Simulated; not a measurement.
# HfO2: deformation potentials from strained cells

Aim: how do the band edges of HfO2 move and split under small strains? The cell was relaxed beforehand at this level; its volume lies 0.4 % over that of the starting entry.

Main program and level: unnamed code; DFT PBEsol, scalar-relativistic, plane waves, PAW; PAW set soft_1.

**1. The structure**

It takes space group P4_2/nmc (No. 137, tetragonal). The conventional cell has a = 3.567 Å, b = 3.567 Å, c = 5.166 Å, α = 90.00°, β = 90.00°, γ = 90.00°. Hf has 8 O at 2.06 to 2.36 Å nearest. Nearest to O lie 4 Hf at 2.06 to 2.36 Å. Farther neighbours and most contacts between anions are not listed.

**2. Tight relaxation**

The runs that follow take small differences, which need a base closer to rest than an ordinary relaxation gives.

Input file input.yaml:

```yaml
crystal:
  lattice:
    - [3.5673587557, 0.0, 0.0]
    - [0.0, 3.5673587557, 0.0]
    - [0.0, 0.0, 5.1664232074]
  atoms:
    - { symbol: Hf, position: [0.5, 0.5, 0.5] }
    - { symbol: Hf, position: [0.0, 0.0, 0.0] }
    - { symbol: O, position: [0.0, 0.5, 0.7001404762] }
    - { symbol: O, position: [0.5, 0.0, 0.7998595238] }
    - { symbol: O, position: [0.5, 0.0, 0.2998595238] }
    - { symbol: O, position: [0.0, 0.5, 0.2001404762] }
kpoints:
  mp_grid: { grid: [6, 6, 4] }
hamiltonian:
  xc: pbesol
  pseudopotentials: { kind: paw, paw: { folder: soft_1 }, xc_functional: pbe }
scf:
  occupations: { method: fixed }
output:
  forces: true
  stress: true
  eigenvalues: true
basis:
  ecutwfc: 600.0
relax:
  adjacent_minimum: "off"
  f_tol: 0.001
  max_steps: 60
  cell: { stress_tol: 0.01 }
```

Started as:

```bash
$ dft run input.yaml --threads 4 --pin off --max-ram 10240MiB --backend cpu --events-out ev --progress --plain --runs-dir out
```

Numbers of over 12 decimals in the logs are rounded to 6 here.

What it wrote:

```text
Engine: dft, aarch64-unknown-linux-gnu
Pseudopotentials: kind: paw
Pseudopotential: Hf, paw, valence charge 26, recommended cutoff 420 eV (normal), soft_1/Hf.paw
Pseudopotential: O, paw, valence charge 6, recommended cutoff 420 eV (normal), soft_1/O.paw
Functional definition: PBEsol
  exchange = pbesol_x
  correlation = pbesol_c
Crystal: 6 atoms, lattice volume = 65.748 Å³
[...]
cell:  # Å, volume = 65.7482 Å³
    - [3.5673587557, 0.0, 0.0]
    - [0.0, 3.5673587557, 0.0]
    - [0.0, 0.0, 5.1664232074]
  atoms:
    - { symbol: Hf, position: [0.5, 0.5, 0.500000] }
    - { symbol: Hf, position: [0.0, 0.0, 0.0] }
    - { symbol: O, position: [0.0, 0.5, 0.700140] }
    - { symbol: O, position: [0.5, 0.0, 0.799860] }
    - { symbol: O, position: [0.5, 0.0, 0.299860] }
    - { symbol: O, position: [0.0, 0.5, 0.200140] }
[key lines of the parts left out:]
SCF converged after 6 iterations
Free energy (F): -33451.877793 eV
Fermi energy:    13.781137 eV
P = ⅓ Tr σ = -0.0014 GPa (-0.014 kbar)
```

Run time: 6.3 s. Hardware: 4 threads of Arm Neoverse V1, shared host; peak memory 0.5 GiB.

Little changed from the start: no atom moved by 0.005 Å and no cell edge by 0.1 %.

A gap read on the k-mesh alone can miss the band edges.

This step gave:

```yaml
free_energy: -33451.8778 eV
pressure: -0.001435 GPa
energy_per_atom: -5575.3130 eV
volume_per_atom: 10.96 Å³/atom
vbm_k: -0.5, -0.5, -0.5
cbm_k: 0, 0, 0
gap_on_the_ground_state_mesh: 4.568 eV
direct_gap_on_the_ground_state_mesh: 4.652 eV
```

**3. Curvature at the band edges**

The curvature is taken from levels at small steps around each extremum, in 13 directions and at two step lengths.

input.yaml, the sections that differ from step 2:

```yaml
scf:
  occupations: { method: gaussian, width: 0.01 }
  n_extra_bands: 12
output:
  eigenvalues: true
  eigenstates:
    kpoints:
      - [0.0, 0.0, 0.0]
      - [0.004542102, 0.0, 0.0]
      - [0.0, 0.004542102, 0.0]
      - [0.0, 0.0, 0.006578094]
      - [0.003211751, 0.003211751, 0.0]
      - [0.003211751, -0.003211751, 0.0]
      - [0.003211751, 0.0, 0.004651415]
      - [0.003211751, 0.0, -0.004651415]
      [... 257 more points cut here ...]
checkpoint:
  read: start.run
  write: ck
  compress: false
  write_wavefunctions: false
  write_every: 100000
# crystal, kpoints, hamiltonian, basis: as in step 2
# relax: removed
```

What it wrote:

```text
Warning: checkpoint.read: basis.xc_grid differs: saved 2, current 1 (points along each axis for each point of the dense box; where the key is left out runs that use forces, runs that use the stress, dielectric runs by a finite field, finite-displacement phonons, runs of phonons.displacement_patterns under a GGA or a meta-GGA, phonons by method: dfpt, dielectric runs by the response, runs on support functions, runs on [...]
[...]
--- Band table (eV; the first three rows and the last of 30) ---
  k-point 0: bands = [... 34 lower, 13.1817, 13.6576, 13.6969, 13.6969, 18.3491, 18.4027, 19.5633, 19.8891, ... 8 higher]
  k-point 1: bands = [... 34 lower, 12.8658, 12.8658, 13.7335, 13.7335, 18.5862, 18.6768, 19.5720, 19.6279, ... 8 higher]
  k-point 2: bands = [... 34 lower, 13.1555, 13.1555, 13.7689, 13.7689, 19.0695, 19.0695, 19.3324, 19.3324, ... 8 higher]
  k-point 29: bands = [... 34 lower, 12.3777, 12.3777, 13.7811, 13.7811, 19.6648, 19.6648, 19.9094, 19.9094, ... 8 higher]
[key lines of the parts left out:]
SCF converged after 2 iterations
Free energy (F): -33451.877800 eV
Fermi energy:    16.065107 eV
```

Wall time 15 s (4 threads); peak memory 0.87 GiB; 58 s of CPU time.

Numbers from this step:

```yaml
gap: 4.568 eV
least_direct_gap_at_the_extrema: 4.652 eV
```

Principal masses from central differences at 0.008 and 0.03 1/Å; none where several bands meet, where no mass tensor could be fitted or where the gap at the point is too small for a parabola. Band extrema:

| band | point | k1 | k2 | k3 | valleys in the zone | degeneracy | E - E_VBM (eV) | direct gap there (eV) | m1 (m_e) | m2 (m_e) | m3 (m_e) | DOS mass of one valley (m_e) | conductivity mass (m_e) | non-parabolicity (1/eV) |
| --- | --- | --- | --- | --- | --- | --- | --- | --- | --- | --- | --- | --- | --- | --- |
| conduction | Γ | 0 | 0 | 0 | 1 | 1 | 4.568 | 4.652 | 0.797 | 0.797 | 0.996 | 0.859 | 0.854 | - |
| conduction | Γ-X 0.93 | 0 | 0.4652 | 0 | 4 | 1 | 5.006 | 5.137 | 0.897 | 1.53 | 8.87 | 2.3 | 1.6 | - |
| conduction | Γ-M 0.76 | 0.3776 | 0.3776 | 0 | 4 | 1 | 5.338 | 5.661 | 0.808 | 1.93 | 2.58 | 1.59 | 1.4 | - |
| valence | A | -0.5 | -0.5 | -0.5 | 1 | 2 | 0 | 5.884 | - | - | - | - | - | - |
| valence | Z | 0 | 0 | -0.5 | 1 | 2 | -0.0122 | 5.301 | - | - | - | - | - | - |

The refined gap is 4.568 eV, within a few meV of the value on the ground-state mesh. Spin–orbit coupling is left out, and with these heavy atoms it can move the edges and change the masses.

**4. Strained cell: uniform, +0.5 %**

Uniform scaling of the cell gives the volume potentials and the stiffness against it.

The cell differs from the one that the last finished run ended in (a 3.567 → 3.585 Å, b 3.567 → 3.585 Å, c 5.166 → 5.192 Å).

Input file input.yaml:

```yaml
crystal:
  lattice:
    - [3.5851955495, 0.0, 0.0]
    - [0.0, 3.5851955495, 0.0]
    - [0.0, 0.0, 5.1922553234]
  atoms:
    - { symbol: Hf, position: [0.5, 0.5, 0.5] }
    - { symbol: Hf, position: [0.0, 0.0, 0.0] }
    - { symbol: O, position: [0.0, 0.5, 0.7001404762] }
    - { symbol: O, position: [0.5, 0.0, 0.7998595238] }
    - { symbol: O, position: [0.5, 0.0, 0.2998595238] }
    - { symbol: O, position: [0.0, 0.5, 0.2001404762] }
kpoints:
  mp_grid: { grid: [4, 4, 4] }
hamiltonian:
  xc: pbesol
  pseudopotentials: { kind: paw, paw: { folder: soft_1 }, xc_functional: pbe }
scf:
  occupations: { method: gaussian, width: 0.01 }
  n_extra_bands: 9
output:
  forces: true
  stress: true
  eigenvalues: true
  eigenstates:
    kpoints:
      - [0.0, 0.0, 0.0]
      - [0.0, -0.465185136, 0.0]
      - [-0.465185136, 0.0, 0.0]
      - [0.5, 0.5, 0.5]
  write_potential: true
  volumetric_format: npy
basis:
  ecutwfc: 600.0
relax:
  adjacent_minimum: "off"
  f_tol: 0.002
  max_steps: 30
```

What it wrote:

```text
[...]
--- Relaxed structure (4 steps of the walk, 4 accepted, 0 SCFs on fresh bases) ---
  F+E_penalty+E_count = -33451.86803651 eV   max|allowed force component| = 6.951e-5 eV/Å
  atoms:
    - { symbol: Hf, position: [0.5, 0.5, 0.5] }
    - { symbol: Hf, position: [0, 0, 0] }
    - { symbol: O, position: [0, 0.5, 0.697300] }
    - { symbol: O, position: [0.5, 0, 0.802700] }
    - { symbol: O, position: [0.5, 0, 0.302700] }
    - { symbol: O, position: [0, 0.5, 0.197300] }
[key lines of the parts left out:]
SCF converged after 4 iterations
Free energy (F): -33451.868037 eV
Fermi energy:    15.762881 eV
P = ⅓ Tr σ = -2.9979 GPa (-29.979 kbar)
```

It took 7.3 s on 4 threads; peak memory 0.48 GiB; 27 s of CPU time.

Relaxation path:

| step | energy less that of the first step (eV) | largest force component (eV/Å) |
| --- | --- | --- |
| 1 | 0.0000 | 0.0747 |
| 2 | -0.0013 | 0.0499 |
| 3 | -0.0022 | 0.0029 |
| 4 | -0.0022 | 0.0001 |

The run keeps the 16 symmetry operations that it works with, so distortions that break them were not tested.

The atoms that moved most (Å):

| atom | dx | dy | dz | length |
| --- | --- | --- | --- | --- |
| O6 | 0.000 | 0.000 | -0.015 | 0.015 |
| O4 | 0.000 | 0.000 | 0.015 | 0.015 |
| O5 | 0.000 | 0.000 | 0.015 | 0.015 |
| O3 | 0.000 | 0.000 | -0.015 | 0.015 |

The relaxed structure:

```cif
data_structure
_symmetry_space_group_name_H-M 'P 1'
_symmetry_Int_Tables_number 1
_cell_length_a 3.5852
_cell_length_b 3.5852
_cell_length_c 5.1923
_cell_angle_alpha 90.000
_cell_angle_beta 90.000
_cell_angle_gamma 90.000
_cell_volume 66.74
loop_
_atom_site_label
_atom_site_type_symbol
_atom_site_fract_x
_atom_site_fract_y
_atom_site_fract_z
_atom_site_occupancy
Hf1 Hf 0.50000 0.50000 0.50000 1
Hf2 Hf 0.00000 0.00000 0.00000 1
O3 O 0.00000 0.50000 0.69730 1
O4 O 0.50000 0.00000 0.80270 1
O5 O 0.50000 0.00000 0.30270 1
O6 O 0.00000 0.50000 0.19730 1
```

From the run's Fermi level; bands 1 to 38 are filled. Levels at the listed points:

| k1 | k2 | k3 | band 36 (eV) | band 37 (eV) | band 38 (eV) | band 39 (eV) | band 40 (eV) | band 41 (eV) |
| --- | --- | --- | --- | --- | --- | --- | --- | --- |
| 0 | 0 | 0 | -2.381 | -2.361 | -2.361 | 2.288 | 2.325 | 3.491 |
| 0 | -0.4652 | 0 | -3.529 | -2.445 | -2.383 | 2.694 | 2.74 | 3.709 |
| -0.4652 | 0 | 0 | -3.529 | -2.445 | -2.383 | 2.694 | 2.74 | 3.709 |
| 0.5 | 0.5 | 0.5 | -3.719 | -2.314 | -2.314 | 3.545 | 3.545 | 3.887 |

The pressure is -3.00 GPa.

First to last step the energy falls by 0.002 eV; the largest move, 0.015 Å, is that of O6 and 3 other atoms alike.

**5. Strained cell: uniform, -0.5 %**

The same strain reversed: the difference of the two runs gives the linear term.

The cell differs from the one that the last finished run ended in (a 3.585 → 3.550 Å, b 3.585 → 3.550 Å, c 5.192 → 5.141 Å).

input.yaml: that of step 4 with these lines changed.

```diff
@@ -2,5 +2,5 @@
   lattice:
-    - [3.5851955495, 0.0, 0.0]
-    - [0.0, 3.5851955495, 0.0]
-    - [0.0, 0.0, 5.1922553234]
+    - [3.5495219619, 0.0, 0.0]
+    - [0.0, 3.5495219619, 0.0]
+    - [0.0, 0.0, 5.1405910914]
   atoms:
```

What it wrote:

```text
[...]
Crystal: 6 atoms, lattice volume = 64.767 Å³
Basis set: ecut = 600 eV, 2149 PW (Γ), exchange–correlation on 60×60×90 points (8 copies of the dense FFT grid, shifted against one another)
Bands: 47, of which v1, the nominal top of the filled ones, is band 38 counted from 1 (37 counted from 0)
Symmetry: 16 space group operations
[...]
--- Relaxed structure (5 steps of the walk, 5 accepted, 0 SCFs on fresh bases) ---
  F+E_penalty+E_count = -33451.86768868 eV   max|allowed force component| = 7.722e-5 eV/Å
  atoms:
    - { symbol: Hf, position: [0.5, 0.5, 0.5] }
    - { symbol: Hf, position: [0, 0, 0] }
    - { symbol: O, position: [0, 0.5, 0.703019] }
    - { symbol: O, position: [0.5, 0, 0.796981] }
    - { symbol: O, position: [0.5, 0, 0.296981] }
    - { symbol: O, position: [0, 0.5, 0.203019] }
[key lines of the parts left out:]
SCF converged after 4 iterations
Free energy (F): -33451.867689 eV
Fermi energy:    16.385997 eV
P = ⅓ Tr σ = 3.2361 GPa (32.361 kbar)
```

Run time: 8.7 s. Hardware: 4 threads; peak memory 0.47 GiB.

Step by step:

| step | energy less that of the first step (eV) | largest force component (eV/Å) |
| --- | --- | --- |
| 1 | 0.0000 | 0.0787 |
| 2 | -0.0013 | 0.0521 |
| 3 | -0.0023 | 0.0022 |
| 4 | -0.0023 | 0.0022 |
| 5 | -0.0023 | 0.0001 |

The run keeps the 16 symmetry operations that it works with, so distortions that break them were not tested.

The atoms that moved most (Å):

| atom | dx | dy | dz | length |
| --- | --- | --- | --- | --- |
| O4 | 0.000 | 0.000 | -0.015 | 0.015 |
| O5 | 0.000 | 0.000 | -0.015 | 0.015 |
| O6 | 0.000 | 0.000 | 0.015 | 0.015 |
| O3 | 0.000 | 0.000 | 0.015 | 0.015 |

Final coordinates:

```xyz
6
Lattice="3.5495 0.0000 0.0000 0.0000 3.5495 0.0000 0.0000 0.0000 5.1406" Properties=species:S:1:pos:R:3 pbc="T T T"
Hf    1.7748    1.7748    2.5703
Hf    0.0000    0.0000    0.0000
O     0.0000    1.7748    3.6139
O     1.7748    0.0000    4.0970
O     1.7748    0.0000    1.5267
O     0.0000    1.7748    1.0436
```

From the run's Fermi level; bands 1 to 38 are filled. Levels at the listed points:

| k1 | k2 | k3 | band 36 (eV) | band 37 (eV) | band 38 (eV) | band 39 (eV) | band 40 (eV) | band 41 (eV) |
| --- | --- | --- | --- | --- | --- | --- | --- | --- |
| 0 | 0 | 0 | -2.447 | -2.388 | -2.388 | 2.266 | 2.337 | 3.446 |
| 0 | -0.4652 | 0 | -3.594 | -2.523 | -2.46 | 2.736 | 2.772 | 3.749 |
| -0.4652 | 0 | 0 | -3.594 | -2.523 | -2.46 | 2.736 | 2.772 | 3.749 |
| 0.5 | 0.5 | 0.5 | -3.669 | -2.266 | -2.266 | 3.64 | 3.64 | 3.788 |

The pressure is 3.24 GPa.

First to last step the energy falls by 0.002 eV; the largest move, 0.015 Å, is that of O4 and 3 other atoms alike.

**6. Strained cell: along x, +0.5 %**

A stretch along x gives the potentials and stresses for that axis.

The cell differs from the one that the last finished run ended in (a 3.550 → 3.585 Å, b 3.550 → 3.567 Å, c 5.141 → 5.166 Å).

input.yaml: that of step 5 with these lines changed.

```diff
@@ -2,5 +2,5 @@
   lattice:
-    - [3.5495219619, 0.0, 0.0]
-    - [0.0, 3.5495219619, 0.0]
-    - [0.0, 0.0, 5.1405910914]
+    - [3.5851955495, 0.0, 0.0]
+    - [0.0, 3.5673587557, 0.0]
+    - [0.0, 0.0, 5.1664232074]
   atoms:
```

What it wrote:

```text
[...]
Crystal: 6 atoms, lattice volume = 66.077 Å³
Basis set: ecut = 600 eV, 2193 PW (Γ), exchange–correlation on 60×60×90 points (8 copies of the dense FFT grid, shifted against one another)
Bands: 47, of which v1, the nominal top of the filled ones, is band 38 counted from 1 (37 counted from 0)
Symmetry: 8 space group operations
[...]
--- Relaxed structure (5 steps of the walk, 5 accepted, 0 SCFs on fresh bases) ---
  F+E_penalty+E_count = -33451.87548462 eV   max|allowed force component| = 1.179e-3 eV/Å
  atoms:
    - { symbol: Hf, position: [0.5, 0.5, 0.500372] }
    - { symbol: Hf, position: [0.0, 0.0, -0.000371889] }
    - { symbol: O, position: [0.0, 0.5, 0.699277] }
    - { symbol: O, position: [0.5, 0.0, 0.800723] }
    - { symbol: O, position: [0.5, 0.0, 0.300224] }
    - { symbol: O, position: [0.0, 0.5, 0.199776] }
[key lines of the parts left out:]
SCF converged after 2 iterations
Free energy (F): -33451.875485 eV
Fermi energy:    15.961810 eV
P = ⅓ Tr σ = -1.1561 GPa (-11.561 kbar)
```

It took 11 s on 4 threads; peak memory 0.5 GiB; 43 s of CPU time.

Hardly anything moved in the relaxation; the energy changed by under 0.2 meV an atom.

From the run's Fermi level; bands 1 to 38 are filled. Levels at the listed points:

| k1 | k2 | k3 | band 36 (eV) | band 37 (eV) | band 38 (eV) | band 39 (eV) | band 40 (eV) | band 41 (eV) |
| --- | --- | --- | --- | --- | --- | --- | --- | --- |
| 0 | 0 | 0 | -2.378 | -2.376 | -2.357 | 2.283 | 2.322 | 3.481 |
| 0 | -0.4652 | 0 | -3.538 | -2.458 | -2.394 | 2.721 | 2.766 | 3.715 |
| -0.4652 | 0 | 0 | -3.545 | -2.438 | -2.377 | 2.685 | 2.727 | 3.736 |
| 0.5 | 0.5 | 0.5 | -3.697 | -2.292 | -2.292 | 3.573 | 3.573 | 3.86 |

**7. Strained cell: along x, -0.5 %**

The same strain reversed: the difference of the two runs gives the linear term.

The cell differs from the one that the last finished run ended in (a 3.585 → 3.550 Å).

input.yaml: that of step 6 with these lines changed.

```diff
@@ -2,3 +2,3 @@
   lattice:
-    - [3.5851955495, 0.0, 0.0]
+    - [3.5495219619, 0.0, 0.0]
     - [0.0, 3.5673587557, 0.0]
```

What it wrote:

```text
[...]
Crystal: 6 atoms, lattice volume = 65.419 Å³
Basis set: ecut = 600 eV, 2181 PW (Γ), exchange–correlation on 60×60×90 points (8 copies of the dense FFT grid, shifted against one another)
Bands: 47, of which v1, the nominal top of the filled ones, is band 38 counted from 1 (37 counted from 0)
Symmetry: 8 space group operations
[...]
--- Relaxed structure (5 steps of the walk, 5 accepted, 0 SCFs on fresh bases) ---
  F+E_penalty+E_count = -33451.87542335 eV   max|allowed force component| = 8.911e-4 eV/Å
  atoms:
    - { symbol: Hf, position: [0.5, 0.5, 0.499642] }
    - { symbol: Hf, position: [0.0, 0.0, 0.000357679] }
    - { symbol: O, position: [0.0, 0.5, 0.701084] }
    - { symbol: O, position: [0.5, 0.0, 0.798916] }
    - { symbol: O, position: [0.5, 0.0, 0.299452] }
    - { symbol: O, position: [0.0, 0.5, 0.200548] }
[key lines of the parts left out:]
SCF converged after 2 iterations
Free energy (F): -33451.875423 eV
Fermi energy:    16.174637 eV
P = ⅓ Tr σ = 1.1769 GPa (11.769 kbar)
```

Elapsed: 12 s, on 4 threads; peak memory 0.49 GiB; 45 s of CPU time.

Hardly anything moved in the relaxation; the energy changed by under 0.2 meV an atom.

From the run's Fermi level; bands 1 to 38 are filled. Levels at the listed points:

| k1 | k2 | k3 | band 36 (eV) | band 37 (eV) | band 38 (eV) | band 39 (eV) | band 40 (eV) | band 41 (eV) |
| --- | --- | --- | --- | --- | --- | --- | --- | --- |
| 0 | 0 | 0 | -2.444 | -2.383 | -2.362 | 2.279 | 2.348 | 3.501 |
| 0 | -0.4652 | 0 | -3.577 | -2.501 | -2.441 | 2.717 | 2.754 | 3.75 |
| -0.4652 | 0 | 0 | -3.569 | -2.522 | -2.459 | 2.755 | 2.795 | 3.728 |
| 0.5 | 0.5 | 0.5 | -3.681 | -2.279 | -2.279 | 3.623 | 3.623 | 3.821 |

[end of part 1 of 2]

[Launcher and loader lines and one remark on files are left out of these logs.]

[Logs are printed without paths, hosts, clocks, repeated set-up lines and the standing remarks that a program may print on its own settings, such as how far it seeks lower states.]

[Hosts, paths, dates, database ids (printed as entryN), source tags and the programs' standing remarks are cut or masked in the printed files.]
